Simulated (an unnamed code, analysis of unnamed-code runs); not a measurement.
# Sn_Li (+2) in a 64-atom cell of LiF (Fm-3m), part 2 of 2

One charge state (+2) of a substitutional impurity in LiF (Fm-3m), run in a cell of 64 host atoms with 1 Li taken out and 1 Sn put in.

unnamed code; plane-wave PAW DFT, r2SCAN; relaxation and single points of a defect supercell at fixed charge in a uniform background.

So far: Starting point; Relaxing the atoms, r2SCAN.

**3. Single point on the relaxed structure**

Level of this step: plane-wave PAW DFT, r2SCAN; single point of a charged defect supercell on the structure relaxed with r2SCAN (unnamed code).

This run also reports how far each state near the gap is spread, and the spin density at the nuclei.

The input, qp2_M1.point/input.yaml:

```yaml
crystal:
  checkpoint: "../qp2_M1.relax_smeared.run"
  host: checkpoint
total_charge: 2
basis:
  ecutwfc: 500
  xc_grid: 2
hamiltonian:
  xc: r2scan
kpoints:
  mp_grid: { grid: [1, 1, 1] }
magnetization:
  spin_polarized: true
  initial_magnetization: 1
  spin_locking: { lock_magnetization: hard }
scf:
  occupations: { method: fermi_dirac, width: 0.01 }
  max_iter: 60
output:
  forces: true
  eigenvalues: true
  charged_corrections:
    epsilon: 2.09
    static_epsilon: 9.0
    defect_position: [0.5, 0.5, 0.5]
  eigenstates: { localisation: true }
  populations: true
  efg: {}
  band_densities: [{ bands: [v1, v1] }, { bands: [c1, c1] }]
  write_density: true
  write_potential: true
  volumetric_format: npy
checkpoint:
  read: "../qp2_M1.relax_smeared.run"
  write: "../qp2_M1.point.run"
  compress: false
  write_wavefunctions: false
  write_every: 100000
```

Command:

```bash
> dft run input.yaml --threads 4 --pin off --max-ram 14131MiB --backend cpu --events-out ev --progress --plain --runs-dir out
```

Numbers of over 12 decimals in the logs are rounded to 6 here.

The log of the run:

```text
[...]
crystal.checkpoint: the structure is that of <dir>, a `relax` run, at its step 5: its result, under r2scan at a charge of 2 e; 64 atoms read, 0 with a starting moment; crystal.structure_sha256 for this input is
Sn: output.efg is read without spin–orbit coupling, which moves field gradients at and beside such atoms by some per cent and up to a factor of two; PAW files take it under magnetization.noncollinear and magnetization.spin_orbit
[...]
Crystal: 64 atoms, lattice volume = 508.030 Å³
Basis set: ecut = 500 eV, 12965 PW (Γ), exchange–correlation on 120×120×120 points (8 copies of the dense FFT grid, shifted against one another)
Bands: 229, of which v1, the nominal top of the filled ones, is band 165 counted from 1 (164 counted from 0)
Symmetry: 1 space group operations
[...]
k-points: 1
[...]
Stability of the state it starts from, as read at its close in the collinear treatment: not read, because the mixer in use, unlike msr1, does not test its closes by its own steps (another_mixer); its run was given moments
Starting moments: Σ|m| = 1 μB on 64 of 64 sites; this step starts from the density that it was given
[...]
SCF iter   1: F=—  HF=-38424.732567 eV  |F-HF|=—  |Δ(HF+E_count)|=         —  Δρ=1.04e-6 (↑1.02e-6 ↓1.04e-6)  dr2=1.16e-8  dr2_τ=4.40e-10  dr2_m=9.77e-12  M=1.000 μB ∫|m|=1.158 μB  β_m=1.20  ethr=1.12e-11  ⟨swp⟩=3.5  Hψ=1097  notcnv=0
[...]
SCF iter   2: F=-38424.732567 eV  HF=-38424.732567 eV  |F-HF|=7.50e-9  |Δ(HF+E_count)|=   7.22e-9  Δρ=7.63e-7 (↑7.57e-7 ↓7.63e-7)  dr2=6.73e-9  dr2_τ=2.40e-10  dr2_m=1.32e-12  M=1.000 μB ∫|m|=1.158 μB  ethr=3.54e-12  ⟨swp⟩=6.0  Hψ=1652  notcnv=0
SCF 1 converged in 2 iterations: F = -38424.732567 eV  dr2 = 6.73e-9
[...]
this state was not tested for a lower state beside it, because the mixer in use, unlike msr1, does not test its closes by its own steps (another_mixer; see scf.mixing.algorithm and scf.lower_state_search)
SCF converged after 2 iterations
Magnetization: 1.0000 μB (165.0000 up, 164.0000 down)
Absolute magnetization: 1.0798 μB (∫|ρ↑−ρ↓|, with the PAW one-centre terms)
[...]
Per-site moments (μB) at R_I (Å): [(1.718553611843137e-5, 0.824406), (3.203109772515186e-5, 0.812801), (3.245321454951219e-5, 0.812836), [... 61 left out ...]
Free energy (F): -38424.732567 eV
[...]
Internal energy: -38424.732567 eV  (E = F + TS)
E sigma→0 (E₀):  -38424.732567 eV
Fermi energy:    5.763841 (↑ 7.885675, ↓ 3.748891) eV
[...]
--- Forces (eV/Å), atoms counted from 1 ---
  atom   1  Li     0.00007675     0.00000647     0.00025532
  atom   2  Li    -0.00011884    -0.00022082    -0.00046260
  [... 24 atoms left out ...]
  atom  27  Li    -0.00000752     0.00028121     0.00067126
  atom  28  Li    -0.00000360     0.00015837    -0.00033537
  [... 2 atoms left out ...]
  atom  31  F      0.00039450     0.00023873    -0.00115973
  [... 14 atoms left out ...]
  atom  46  F      0.00022910    -0.00050723    -0.00112465
  [... 6 atoms left out ...]
  atom  53  F     -0.00057031     0.00035530     0.00254923
  [... 3 atoms left out ...]
  atom  57  Sn     0.00004788     0.00007226     0.00098644
  atom  58  Li     0.00015986     0.00030774    -0.00000577
  [... 2 atoms left out ...]
  atom  61  F     -0.00034456    -0.00012671     0.00307360
  atom  62  F     -0.00023018     0.00068458    -0.00109131
  atom  63  F      0.00093796     0.00006351    -0.00047788
  [... 1 atom left out ...]
  max |Σ_I F_I| component: 5.44e-3 eV/Å
--- PAW observables at the nuclei: V_zz in 10²¹ V/m², potentials from the cell's mean, atoms counted from 1 ---
  [... 52 lines on atoms farther from the defect left out ...]
  atom  27  Li V_zz =    +0.102775   η = 0.2091   by run symmetry: allowed
            electrostatic potential = -168.485024 V   contact ρ = 94.092045 e/Å³   contact ρ_s (e/Å³): all electrons +0.003806, valence +0.003684
  atom  28  Li V_zz =    +0.104279   η = 0.2128   by run symmetry: allowed
[...]
atom  31  F  V_zz =    +5.911963   η = 0.0001   by run symmetry: allowed
[...]
atom  46  F  V_zz =    +5.927634   η = 0.0001   by run symmetry: allowed
[...]
atom  53  F  V_zz =    +5.898935   η = 0.0001   by run symmetry: allowed
[...]
atom  57  Sn V_zz =    +0.002884   η = 0.9032   by run symmetry: allowed
[...]
atom  58  Li V_zz =    +0.102414   η = 0.2088   by run symmetry: allowed
[...]
atom  61  F  V_zz =    +5.946042   η = 0.0000   by run symmetry: allowed
[...]
atom  62  F  V_zz =    +5.918291   η = 0.0001   by run symmetry: allowed
[...]
atom  63  F  V_zz =    +5.933523   η = 0.0001   by run symmetry: allowed
[...]
--- Charged-cell corrections in eV (Makov–Payne, q = +2.000 e, ε = 2.090 of the electrons, 9.000 with the ions) ---
[...]
E_corr1          = +4.899788  (monopole, q²α_M/2εL)
  F Makov-Payne    = n/a  (the rows are of the electrons' constant alone; dft place-levels tells what screens the charge)
[...]
--- Band table (eV) ---
[...]
--- Löwdin populations: 64 sites ---
  site symbol       q [e]    m [muB]
     0     Li      2.2025     0.0001
     1     Li      2.2007     0.0002
  [... 24 atoms left out ...]
    26     Li      2.1998     0.0033
    27     Li      2.1998     0.0033
  [... 2 atoms left out ...]
    30      F      7.5952     0.0669
  [... 14 atoms left out ...]
    45      F      7.5952     0.0661
  [... 6 atoms left out ...]
    52      F      7.5952     0.0675
  [... 3 atoms left out ...]
    56     Sn     12.4043     0.5242
    57     Li      2.1998     0.0033
  [... 2 atoms left out ...]
    60      F      7.5952     0.0653
    61      F      7.5952     0.0666
    62      F      7.5952     0.0659
  [... 1 atom left out ...]
  spilling = 0.005027 (of n_electrons = 329.000000)
--- Band densities, each state counted as filled ---
  window                                       electrons  max residual (eV)  cut levels
  bands: [v1, v1]                    1.000000 + 1.000000             2.1e-5           0
  bands: [c1, c1]                    1.000000 + 1.000000             3.1e-5           2
```

Run time: 20 s. Hardware: 4 threads of Arm Neoverse V2, shared host; peak memory 1.2 GiB; 78 s of CPU time.

States next to the filling edge at the first k-point, on the run's own zero (eigenstates.tsv). The participation number counts the atoms that a state is spread over, of 64; bands count from 0.

```
spin  band  energy (eV)  occupation  participation  largest share on  share
down   158        1.151        1.00            8.9                F6   0.14
down   159        1.184        1.00            7.8               F39   0.17
down   160        1.184        1.00            7.8                F6   0.23
down   161        1.294        1.00           26.5                F5   0.06
down   162        1.294        1.00           26.8                F7   0.06
down   163        1.294        1.00           25.8               F22   0.07
down   164        6.193        0.00            5.2              Sn57   0.38
down   165       11.008        0.00            9.1              Sn57   0.27
down   166       11.009        0.00            8.8              Sn57   0.27
down   167       11.009        0.00            8.9              Sn57   0.27
down   168       12.149        0.00           60.7               Li1   0.02
  up   159        1.183        1.00            7.8               F39   0.17
  up   160        1.183        1.00            7.8                F6   0.23
  up   161        1.290        1.00           26.3                F5   0.06
  up   162        1.290        1.00           26.6                F7   0.06
  up   163        1.290        1.00           25.3               F22   0.07
  up   164        5.335        1.00            5.3              Sn57   0.37
  up   165       10.447        0.00            7.7              Sn57   0.31
  up   166       10.448        0.00            7.5              Sn57   0.31
  up   167       10.448        0.00            7.5              Sn57   0.31
  up   168       12.115        0.00           61.2               Li1   0.02
  up   169       13.237        0.00           46.5               F24   0.03
```

Under r2SCAN at the zone centre alone, the highest filled state is spin up, spread over 5 of 64 atoms, and the lowest empty one, 0.86 eV above it, is spin down, spread over 5 of 64 atoms.

Valence electrons by atom (Löwdin), nearest atoms first, with the excess over far atoms of the same element, which can also hold differences between inequivalent host sites (the log counts sites from 0):

```csv
atom,distance from the centre (Å),electrons,excess
Sn57,0.01,12.404,-
F61,2.10,7.595,-0.142
F31,2.10,7.595,-0.142
F62,2.10,7.595,-0.142
F46,2.10,7.595,-0.142
F63,2.10,7.595,-0.142
F53,2.11,7.595,-0.142
Li27,3.02,2.200,-0.001
```

The largest moments in the atoms' spheres: Sn57 0.19, F53 0.08, F31 0.08, F62 0.08, F46 0.08, F63 0.08 μB.

Contact couplings A = (2/3) μ0 ge μB gN μN ρs / (2S h), for each element's most abundant magnetic isotope:

```
atom  isotope  distance from the centre (Å)  contact spin density (e/Å³)   A (MHz)
Sn57    119Sn                          0.01                          124  -30853.6
 F53      19F                          2.11                         1.23     769.6
 F31      19F                          2.10                         1.22     762.4
 F62      19F                          2.10                         1.22     759.4
 F46      19F                          2.10                         1.21     753.4
 F63      19F                          2.10                         1.20     750.3
 F61      19F                          2.10                         1.19     743.4
Li41      7Li                          3.99                       0.0613      15.8
Li25      7Li                          3.99                       0.0613      15.8
Li49      7Li                          3.98                       0.0612      15.8
```

Spin density in the ac plane at fractional y = 0.500, through the centre, with atoms of Li and F and Sn within 0.45 Å of it.

Ten even steps from '0' (-0.24 e/Å³) to '9' (0.40 e/Å³), each cell a mean:
```
3333333333333333333333
3333333333333333333333
3333333333343333333333
3333333333454333333333
3333333333464333333333
3333333333694333333333
3333333333454333333333
3333333334333333333333
3333333344444433333333
3333444345434434444333
3334578444103435965433
3334456344213434644333
3333333345445443333333
3333333344444433333333
3333333333343333333333
3333333333684333333333
3333333333574333333333
3333333333454333333333
3333333333444333333333
3333333333333333333333
3333333333333333333333
3333333333333333333333
```
Columns run along a (8.0 Å), rows up along c (8.0 Å). Atoms in or near the plane, at fractional coordinates: Li at (0.00, 0.00), Li at (0.23, 0.23), F at (0.00, 0.25), F at (0.25, 0.00), Li at (0.00, 0.50), Li at (0.23, 0.77), F at (0.00, 0.75), F at (0.24, 0.50), Li at (0.50, 0.00), Li at (0.77, 0.23), F at (0.50, 0.24), F at (0.75, 0.00), Sn at (0.50, 0.50), Li at (0.77, 0.77) and more.

Electrostatic potential energy in the ac plane at fractional y = 0.500, through the centre, with atoms of Li and F and Sn within 0.45 Å of it. With pseudopotentials it is smooth inside the atoms' cores, unlike the true potential.

Ten even steps from '_' (-39 eV) to '@' (8 eV), each cell a mean:
```
--++%%@@==__..##@@##==--++%%@@==__..**@@##==
##%%@@@@%%**##@@@@@@####%%@@@@%%**##@@@@@@##
@@@@@@@@@@%%@@@@@@@@@@%%@@@@@@@@@@%%@@@@@@@@
++%%@@%%**++##@@@@@@++--**@@@@%%**++##@@@@##
__--%%##--..==%%@@**____::%%@@**--::++%%##..
__::%%%%==::++%%@@**____::%%@@##--::++%%**__
::**@@@@##**##@@@@%%++--##@@@@%%##**%%@@%%==
%%@@@@@@@@@@@@@@@@%%####%%%%@@@@@@@@@@@@@@@@
%%@@@@@@@@%%@@@@%%**++++++##%%@@%%%%@@@@@@%%
==##@@@@==::==%%##++%%@@##++%%##::::**@@%%++
..==%%##..____******@@@@@@++##==____--%%##--
--++%%%%::__::##****@@@@%%++##++____==@@##==
##%%@@@@%%**##@@##++**##++**%%%%****@@@@@@##
@@@@@@@@@@@@@@@@%%##****##%%@@@@@@@@@@@@@@@@
**%%@@@@%%%%%%@@@@@@##**%%@@@@@@%%%%@@@@@@##
__--@@%%++==**%%@@##::..==@@@@##++==##@@##..
__::%%##--..==%%@@**____::%%@@**::..++%%**__
::**@@%%++--++%%@@%%::..==@@@@##==--**@@%%==
%%@@@@@@%%##%%@@@@@@%%##%%@@@@@@%%##%%@@@@@@
%%@@@@@@@@%%@@@@@@@@%%%%@@@@@@@@%%%%@@@@@@%%
++##@@@@**::--%%@@%%++==##@@@@**::--%%@@%%++
..==%%%%::____**@@##--..==%%@@--____++@@##--
```
Columns run along a (8.0 Å; values clipped at the 3rd and 97th percentile), rows up along c (8.0 Å). Atoms in or near the plane, at fractional coordinates: Li at (0.00, 0.00), Li at (0.23, 0.23), F at (0.00, 0.25), F at (0.25, 0.00), Li at (0.00, 0.50), Li at (0.23, 0.77), F at (0.00, 0.75), F at (0.24, 0.50), Li at (0.50, 0.00), Li at (0.77, 0.23), F at (0.50, 0.24), F at (0.75, 0.00), Sn at (0.50, 0.50), Li at (0.77, 0.77) and more.

Valence density in the ac plane at fractional y = 0.500, through the centre, with atoms of Li and F and Sn within 0.45 Å of it. It is the smooth field of the valence electrons, not physical close to the nuclei.

Ten even steps from '_' (0 e/Å³) to '@' (14 e/Å³), each cell a mean:
```
--______::++==..____..--______::++==..____..
__________..____________________....________
____________________________________________
..________..________..::..________________..
**::____::==..____..++##--______--==______==
%%--____..--..____..==##::______::--____..++
::..________________....__________________::
____________________________________________
____________________________________________
..______..--..______--==::______::--..______
++..____==%%==____..##@@==____..**##::____::
--______--++::____..++##--____..==++..____..
__________..________..::..______....________
____________________________________________
..__________________________________________
++::______..________::==..______....______==
%%--____::++..____..++%%--______--==..__..++
--..____..::________--==..______..::______::
____________________________________________
____________________________________________
..______..--::________..______..--::________
++..____--%%++..____::++..____::%%**..____::
```
Columns run along a (8.0 Å), rows up along c (8.0 Å). Atoms in or near the plane, at fractional coordinates: Li at (0.00, 0.00), Li at (0.23, 0.23), F at (0.00, 0.25), F at (0.25, 0.00), Li at (0.00, 0.50), Li at (0.23, 0.77), F at (0.00, 0.75), F at (0.24, 0.50), Li at (0.50, 0.00), Li at (0.77, 0.23), F at (0.50, 0.24), F at (0.75, 0.00), Sn at (0.50, 0.50), Li at (0.77, 0.77) and more.

From the caveats of place-levels on the r2SCAN run of this state at the zone centre alone, each cut to its opening words:

- charge +2 (1 μB): it parts from the run at its places by a charge that spreads by about 1.6 Å along one vector (1.4 Å or more is wide), by its potential at epsilon 2.09, taken [...]
- charge +2 (1 μB): its only k-point is the zone centre, where a defect's energies can be off by tenths of an eV or more
- charge +2 (1 μB): flagged: stability check not made

**4. What came out**

* charge: +2
* total moment: 1.00 μB, locked in the input
* energy gained in the first finished relaxation of this state as set up: 2.99 eV, from the randomly displaced start
* largest displacement from the ideal sites: 0.20 Å
* neighbours of Sn57: F 2.10, F 2.10, F 2.10, F 2.10, F 2.10, F 2.10 Å
* correction by place-levels, image charge and alignment (r2SCAN): 2.42 eV
* move of Sn57 off its site: 0.00 Å
* highest filled state at the first k-point: spin up, spread over 5 of 64 atoms
* lowest empty state at the first k-point: 0.86 eV above it, spin down, spread over 5 of 64 atoms
* largest moment in an atom's sphere: 0.19 μB on Sn57
* largest contact hyperfine coupling: -30854 MHz (119Sn, Sn57)

What this shows: At charge +2 the cell relaxes by 2.99 eV from its start (a figure that depends in part on that start) in its first finished relaxation; after the last one (r2SCAN) atoms stand up to 0.20 Å from the ideal sites; at the first k-point the highest filled state is spread over 5 of 64 atoms and the lowest empty one lies 0.86 eV above it. place-levels (r2SCAN) holds charge +2 at 1 μB, and puts (+2/+1) at 3.39 eV above the valence top, with a gap of 10.33 eV. The energy fell by 2.990 eV from the randomly displaced start; against the sites as typed, Li19 ends farthest off, by 0.20 Å, once the mean shift is taken out. Against a neutral run at the same places, place-levels reads the difference in charge as wide (1.62 Å where it is widest against the cell, wide from 1.38 Å); the carrier so read can be that of either run. Limits: sampling at the zone centre alone can move energies of charged and open-shell states by tenths of an eV or more in cells of this size; the images are only 8.0 Å apart; r2SCAN makes the gap too small and tends to spread out bound carriers; spin–orbit coupling, which can matter with heavy atoms, is left out.

[Logs are printed without paths, hosts, clocks, repeated set-up lines and the standing remarks that a program may print on its own settings, such as how far it seeks lower states.]

[Hosts, paths, dates, database ids (printed as entryN), source tags and the programs' standing remarks are cut or masked in the printed files.]

[A defect's name tells the site on which it was built; relaxed atoms can leave that site.]

[For some hosts the program warned that the k-mesh of the response run may be too coarse for force constants and the static dielectric constant; such warnings are not shown here.]
